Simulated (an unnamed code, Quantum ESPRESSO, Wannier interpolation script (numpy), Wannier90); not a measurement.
# ZnAg: spin Hall conductivity from Wannier functions, part 2 of 2

Aim: the intrinsic spin Hall conductivity of ZnAg and its change with filling.

Quantum ESPRESSO and Wannier90; PBE, plane waves, spinors with spin–orbit coupling; Wannier interpolation.

So far. Step 2 (Self-consistent run): The run, held to time reversal, converged; its Fermi energy lies at 16.97 eV on this program's zero.

## 7. Check of the interpolation

Level of this step: PBE plane-wave DFT on spinors with spin-orbit coupling, PseudoDojo norm-conserving fully relativistic potentials; Wannier interpolation (Wannier90).

Before any sum the model is held against the path.

w.win reads:

```
(the same file with)
geninterp = true
```

The run is started by

```sh
OMP_NUM_THREADS=1 postw90.x w > geninterp.out
```

The program printed:

```text
[excerpt: banners, tables of k-points and intermediate centres left out]
                                    SYSTEM
                                    ------
                              Lattice Vectors (Ang)
                    a_1     2.487326  -1.436337   0.000000
                    a_2     2.487326   1.436337   0.000000
                    a_3    -0.029038   0.000000   4.417552
                   Unit Cell Volume:      31.56462  (Ang^3)
                        Reciprocal-Space Vectors (Ang^-1)
                    b_1     1.263040  -2.187226   0.008302
                    b_2     1.263040   2.187226   0.008302
                    b_3    -0.000000   0.000000   1.422323
 *----------------------------------------------------------------------------*
 |   Site       Fractional Coordinate          Cartesian Coordinate (Ang)     |
 +----------------------------------------------------------------------------+
 | zn   1   0.33332   0.33332   0.25000   |    1.65090   0.00000   1.10439    |
 | ag   1   0.66667   0.66667   0.75000   |    3.29470  -0.00000   3.31317    |
 *----------------------------------------------------------------------------*
 *-------------------------------- POSTW90 -----------------------------------*
 |  Number of Wannier Functions               :                36             |
 |  Number of electrons per state             :                 1             |
 |  Scissor shift applied to conduction bands :             0.000             |
 |  Number of valence bands                   :       not defined             |
 |  Fermi energy (eV)                         :             0.000             |
 |  Output verbosity (1=low, 5=high)          :                 1             |
 |  Timing Level (1=low, 5=high)              :                 1             |
[... cut ...]
 *------------------------Generic Band Interpolation--------------------------*
 |  Compute Properties at given k-points      :                 T             |
 |  Calculate band gradients                  :                 F             |
 |  Write data into a single file             :                 T             |
 *----------------------------------------------------------------------------*
 *---------------------------------- K-MESH ----------------------------------*
 +----------------------------------------------------------------------------+
 |                    Distance to Nearest-Neighbour Shells                    |
 |                    ------------------------------------                    |
 |          Shell             Distance (Ang^-1)          Multiplicity         |
 |          -----             -----------------          ------------         |
 +----------------------------------------------------------------------------+
 | The b-vectors are chosen automatically                                     |
 | The following shells are used:                       1,  2,  3,  4         |
 +----------------------------------------------------------------------------+
 |                        Shell   # Nearest-Neighbours                        |
 |                        -----   --------------------                        |
 |                          1               4                                 |
 |                          2               2                                 |
 |                          3               2                                 |
 |                          4               2                                 |
 +----------------------------------------------------------------------------+
 | Completeness relation is fully satisfied [Eq. (B1), PRB 56, 12847 (1997)]  |
 +----------------------------------------------------------------------------+
 |                  b_k Vectors (Ang^-1) and Weights (Ang^2)                  |
 |                  ----------------------------------------                  |
 |            No.         b_k(x)      b_k(y)      b_k(z)        w_b           |
 |            ---        --------------------------------     --------        |
 +----------------------------------------------------------------------------+
 |                           b_k Directions (Ang^-1)                          |
 |                           -----------------------                          |
 |            No.           x           y           z                         |
 |            ---        --------------------------------                     |
 +----------------------------------------------------------------------------+
 Reading restart information from file w.chk :
 written on   at 02:12:42 ... done
 *---------------------------------------------------------------------------*
 |                      Generic Band Interpolation routines                  |
 *---------------------------------------------------------------------------*
 |                                All done.                                  |
 *---------------------------------------------------------------------------*
 *===========================================================================*
 *===========================================================================*
 All done: postw90 exiting
```

Wannier model against the run's bands. Electronic bands along the path, in eV, zero at the Fermi level; # counts the bands kept:

| point | #11 | #12 | #13 | #14 | #15 | #16 | #17 | #18 |
| --- | --- | --- | --- | --- | --- | --- | --- | --- |
| Γ | -4.08 | -4.08 | -1.53 | -1.53 | 1.99 | 1.99 | 15.94 | 15.94 |
| halfway | -3.94 | -3.92 | 2.03 | 2.04 | 3.39 | 3.40 | 7.31 | 7.36 |
| C | 0.14 | 0.17 | 0.54 | 0.59 | 0.77 | 0.81 | 8.96 | 9.20 |
| halfway | -2.59 | -2.59 | -0.56 | -0.56 | 5.70 | 5.70 | 6.01 | 6.01 |
| C2 | 0.14 | 0.17 | 0.54 | 0.59 | 0.77 | 0.81 | 8.96 | 9.20 |
| halfway | -1.59 | -1.58 | -0.46 | -0.44 | 5.36 | 5.38 | 6.56 | 6.58 |
| Y2 | -2.59 | -2.59 | -0.56 | -0.56 | 5.68 | 5.68 | 6.03 | 6.03 |
| halfway | -4.21 | -4.21 | 1.21 | 1.21 | 2.94 | 2.94 | 7.78 | 7.80 |
| Γ | -4.08 | -4.08 | -1.53 | -1.53 | 1.99 | 1.99 | 15.94 | 15.94 |
| halfway | -4.26 | -4.21 | -1.67 | -1.67 | 7.23 | 7.26 | 9.09 | 9.13 |
| M2 | -1.69 | -1.69 | -0.47 | -0.47 | 0.98 | 0.98 | 3.69 | 3.69 |

The same for DFT:

| point | #11 | #12 | #13 | #14 | #15 | #16 | #17 | #18 |
| --- | --- | --- | --- | --- | --- | --- | --- | --- |
| Γ | -4.08 | -4.08 | -1.53 | -1.53 | 1.99 | 1.99 | 14.53 | 14.53 |
| C | 0.14 | 0.17 | 0.54 | 0.59 | 0.77 | 0.81 | 7.85 | 7.88 |
| C2 | 0.14 | 0.17 | 0.54 | 0.59 | 0.77 | 0.81 | 7.85 | 7.88 |
| Y2 | -2.59 | -2.59 | -0.56 | -0.56 | 5.20 | 5.20 | 5.57 | 5.57 |
| Γ | -4.08 | -4.08 | -1.53 | -1.53 | 1.99 | 1.99 | 14.53 | 14.53 |
| M2 | -1.71 | -1.71 | -0.41 | -0.41 | 1.03 | 1.03 | 3.19 | 3.19 |

Read from the output:

```yaml
miss_along_the_path_near_the_fermi_energy_r_m_s: 0.0665 eV
miss_along_the_path_near_the_fermi_energy_largest: 0.1734 eV
```

## 8. Berry-phase sums

Now the model is summed over the zone. Several meshes show the convergence; the finer ones use the symmetry of the state to skip equivalent points.

A script takes Wannier90's subspace and gauge as they are, with no iterations of its own, and reads the exact spin matrices. Pairs of states closer than 0.02 eV are damped in the spin and orbital sums (the key broadening serves the optics alone). Meshes are rounded to multiples of the Wannier mesh, and the results are averaged over the point group, which imposes its zeros and equalities. 

berry.in reads:

```
seed = w
model = wannier90
reduce_mesh = true
fermi_energy = 16.96671
temperature = 300
threads = 4
electrons = 23
meshes = 18 18 9  42 42 21  66 66 33
outer_window = 7.21 55.93
frozen_window = 7.21 19.97
broadening = 0.1
plane = -0.5 -0.0 -0.5  1 0 0  0 0 1
plane_points = 61
node_window = 0.2
node_mesh = 14
```

The run is started by

```sh
python berry.py berry.in
```

The program printed:

```text
Wannier interpolation of Berry-phase quantities

 bands 74, functions 36, k-points 108 (6 6 3), neighbours 10
 states in the outer window: 62 to 72; frozen: 24 to 26
 subspace: Omega_I = 22.6494 A^2 [...]; least singular value of the projections 2.32e-01; [...]; share on the trial orbitals 0.9643
 total spread 29.0391 A^2
   n      centre (A)                     spread (A^2)
   1    0.9349    0.0109    1.0033     1.0043
   2    0.9351    0.0107    1.0030     1.0041
   3    1.7329   -0.1605    1.6264     1.0069
   4    1.7293   -0.1542    1.6271     1.0056
   5    1.7404    0.0023    1.0656     0.4657
   6    1.7408    0.0022    1.0665     0.4653
[...]
sums are averaged over 4 operations of the point group (2 with time reversal)
 Fermi level of the model for 23 electrons at 300 K: 16.7329 eV (-234 meV from the typed one)
 model ready after 7 s

 anomalous Hall conductivity at the Fermi level (S/cm)
   mesh            T = 0: yz          zx          xy    |  T: yz          zx          xy       seconds   points summed
   18   18    9          0.0         0.0         0.0  |         0.0         0.0         0.0       2.1      2916
   42   42   21          0.0         0.0         0.0  |         0.0         0.0         0.0       7.2     10800
   66   66   33          0.0         0.0         0.0  |         0.0         0.0         0.0      26.1     39528
 mesh 18 18 9: spin Hall z:xy x:yz y:zx      24.4      26.4      -7.8; orbital    -456.8    -364.9     401.1; Nernst   0.000   0.000   0.000
 mesh 42 42 21: spin Hall z:xy x:yz y:zx     128.2      45.8      74.2; orbital    -581.9    -360.7    1084.6; Nernst   0.000   0.000   0.000
 mesh 66 66 33: spin Hall z:xy x:yz y:zx      58.5      26.1      -1.6; orbital    -472.6    -358.8     562.9; Nernst   0.000   0.000   0.000
 largest part removed by the averaging on the shifted mesh 18 18 9 (noise of model and mesh): ahc 69, shc 79, ohc 160

 at the Fermi level, T = 300 K: states below 23.000, density of states 0.596 /eV a cell
[...]
plasma energies xx yy zz (eV):    8.905    9.009    9.505
[...]
spin Hall conductivity ((hbar/e) S/cm); rows current, columns field
   x         0.0       -0.4        0.0
            24.6        0.0       26.1
             0.0       -1.5        0.0
   y        26.7        0.0      -39.0
             0.0       -3.2        0.0
            -1.6        0.0      -13.7
   z         0.0       58.5        0.0
           -61.7        0.0        8.5
             0.0       -3.3        0.0
 orbital (atom-centred) Hall conductivity ((hbar/e) S/cm); rows current, columns field
   x         0.0       -2.6        0.0
             1.8        0.0     -358.8
             0.0     -543.4        0.0
   y         1.1        0.0      358.0
             0.0       -4.3        0.0
           562.9        0.0       15.3
   z         0.0     -472.6        0.0
           455.9        0.0       -1.0
             0.0       14.2        0.0
 Berry curvature dipole D_ab:   0.0000   0.7455   0.0000  -0.6514   0.0000  -0.1712   0.0000  -0.3281   0.0000

[...]
curvature map on 61 x 61 points: largest |Omega| x y z (A^2)        7.1        5.8        8.8

 touching points of neighbouring bands within 0.2 eV: 4 found (2 s; the search isn't exhaustive)
    k (fractional)              lower band  E-EF (eV)  Chern number
  -0.1611   0.0041  -0.0006       23       0.148 line or unresolved
  -0.0039  -0.1614   0.0087       23       0.092 line or unresolved
  -0.3648   0.2664  -0.1605       21      -0.059 line or unresolved
  -0.2361   0.3774  -0.0960       23       0.066 line or unresolved

 done after 51 s
```

It took 52 s on 4 threads; peak memory 0.5 GiB; 2.8 min of CPU time.

The model misses the run's bands near the Fermi energy by more than 50 meV r.m.s. or 400 meV, so its sums are not taken as properties.

This step gave:

| Quantity | Value |
| --- | --- |
| least singular value of the projections | 0.2316 |
| miss along the path near the Fermi energy, r.m.s. | 0.0665 eV |
| miss along the path near the Fermi energy, largest | 0.1734 eV |

## 9. Spin Hall conductivity by postw90

postw90 gives one component by its own formula, as a check of size and sign.

w.win reads:

```
(the same file with)
berry = true
berry_task = shc
shc_method = qiao
berry_kmesh = 24 24 12
shc_alpha = 2
shc_beta = 3
shc_gamma = 1
kubo_adpt_smr = false
kubo_smr_fixed_en_width = 0.02
fermi_energy_min = 15.9667
fermi_energy_max = 17.9667
fermi_energy_step = 0.1
```

The run is started by

```sh
OMP_NUM_THREADS=1 mpirun -n 4 postw90.x w > shc.out
```

The program printed:

```text
[excerpt: banners, tables of k-points and intermediate centres left out]
                                    SYSTEM
                                    ------
                              Lattice Vectors (Ang)
                    a_1     2.487326  -1.436337   0.000000
                    a_2     2.487326   1.436337   0.000000
                    a_3    -0.029038   0.000000   4.417552
                   Unit Cell Volume:      31.56462  (Ang^3)
                        Reciprocal-Space Vectors (Ang^-1)
                    b_1     1.263040  -2.187226   0.008302
                    b_2     1.263040   2.187226   0.008302
                    b_3    -0.000000   0.000000   1.422323
 *----------------------------------------------------------------------------*
 |   Site       Fractional Coordinate          Cartesian Coordinate (Ang)     |
 +----------------------------------------------------------------------------+
 | zn   1   0.33332   0.33332   0.25000   |    1.65090   0.00000   1.10439    |
 | ag   1   0.66667   0.66667   0.75000   |    3.29470  -0.00000   3.31317    |
 *----------------------------------------------------------------------------*
 *-------------------------------- POSTW90 -----------------------------------*
 |  Number of Wannier Functions               :                36             |
 |  Number of electrons per state             :                 1             |
 |  Scissor shift applied to conduction bands :             0.000             |
 |  Number of valence bands                   :       not defined             |
 |  Fermi energy     :      21 steps from   15.967 to   17.967 eV             |
 |  Output verbosity (1=low, 5=high)          :                 1             |
 |  Timing Level (1=low, 5=high)              :                 1             |
[... cut ...]
 +----------------------------------------------------------------------------+
 | Completeness relation is fully satisfied [Eq. (B1), PRB 56, 12847 (1997)]  |
 +----------------------------------------------------------------------------+
 |                  b_k Vectors (Ang^-1) and Weights (Ang^2)                  |
 |                  ----------------------------------------                  |
 |            No.         b_k(x)      b_k(y)      b_k(z)        w_b           |
 |            ---        --------------------------------     --------        |
 +----------------------------------------------------------------------------+
 |                           b_k Directions (Ang^-1)                          |
 |                           -----------------------                          |
 |            No.           x           y           z                         |
 |            ---        --------------------------------                     |
 +----------------------------------------------------------------------------+
 Reading restart information from file w.chk :
 written on   at 02:12:42 ... done
 Reading overlaps from w.mmn in get_AA_R
 Reading spin matrices from w.spn in get_SS_R : Created
 Reading spin matrices from w.spn in get_SHC_R : Created
 Reading overlaps from w.mmn in get_SHC_R
 Properties calculated in module  b e r r y
   * Spin Hall Conductivity
     Qiao's SHC (Phys.Rev.B 98.214402)
     Fermi energy scan
 Calculation started
   k-points       wall      diff
 Interpolation grid: 24 24 12
 Using fixed smearing
       fixed smearing width    0.020 eV
 Output data files related to Spin Hall conductivity:
   * w-shc-fermiscan.dat
 All done: postw90 exiting
```

T = 0 K, mesh [24, 24, 12]. The spin Hall conductivity, x:yz by shift of the Fermi energy, zero at the Fermi energy typed for the model:

| shift of the Fermi energy (eV) | spin Hall conductivity, x:yz ((hbar/e) S/cm) |
| --- | --- |
| -1.000 | 8.7 |
| -0.900 | -185 |
| -0.800 | 60.9 |
| -0.700 | 103 |
| -0.600 | 20.5 |
| -0.500 | 71.8 |
| -0.400 | -52 |
| -0.300 | 35.2 |
| -0.200 | 42.3 |
| -0.100 | 1038 |
| 0.000 | 38.5 |
| 0.100 | 154 |
| 0.200 | 26.4 |
| 0.300 | 38.1 |
| 0.400 | 34.4 |
| 0.500 | 34.1 |
| 0.600 | -19.7 |
| 0.700 | -69.6 |
| 0.800 | -42.7 |
| 0.900 | -22.3 |
| 1.000 | 37 |

The scan is centred on the Fermi energy typed for the model. At zero temperature and on this coarse mesh it is a rough check.

## 10. Results

- Hall conductivities: none obtained

**Reading.** No Hall value is taken from this chain: the model missed its limits, as told above.

[Logs and program files are shortened in this print: banners, set-up blocks, solver, clock and traceback lines can be left out without a mark of their own.]

[Logs are printed without paths, hosts, clocks, repeated set-up lines and the standing remarks that a program may print on its own settings, such as how far it seeks lower states.]

[Hosts, paths, dates, database ids (printed as entryN), source tags and the programs' standing remarks are cut or masked in the printed files.]

[Where a cell is said to come from a database of computed structures, the database is the Materials Project.]

[Lattice constants of own cells that a recipe calls measured were typed without a cited source.]

[This study's Quantum ESPRESSO runs used version 7.5.]
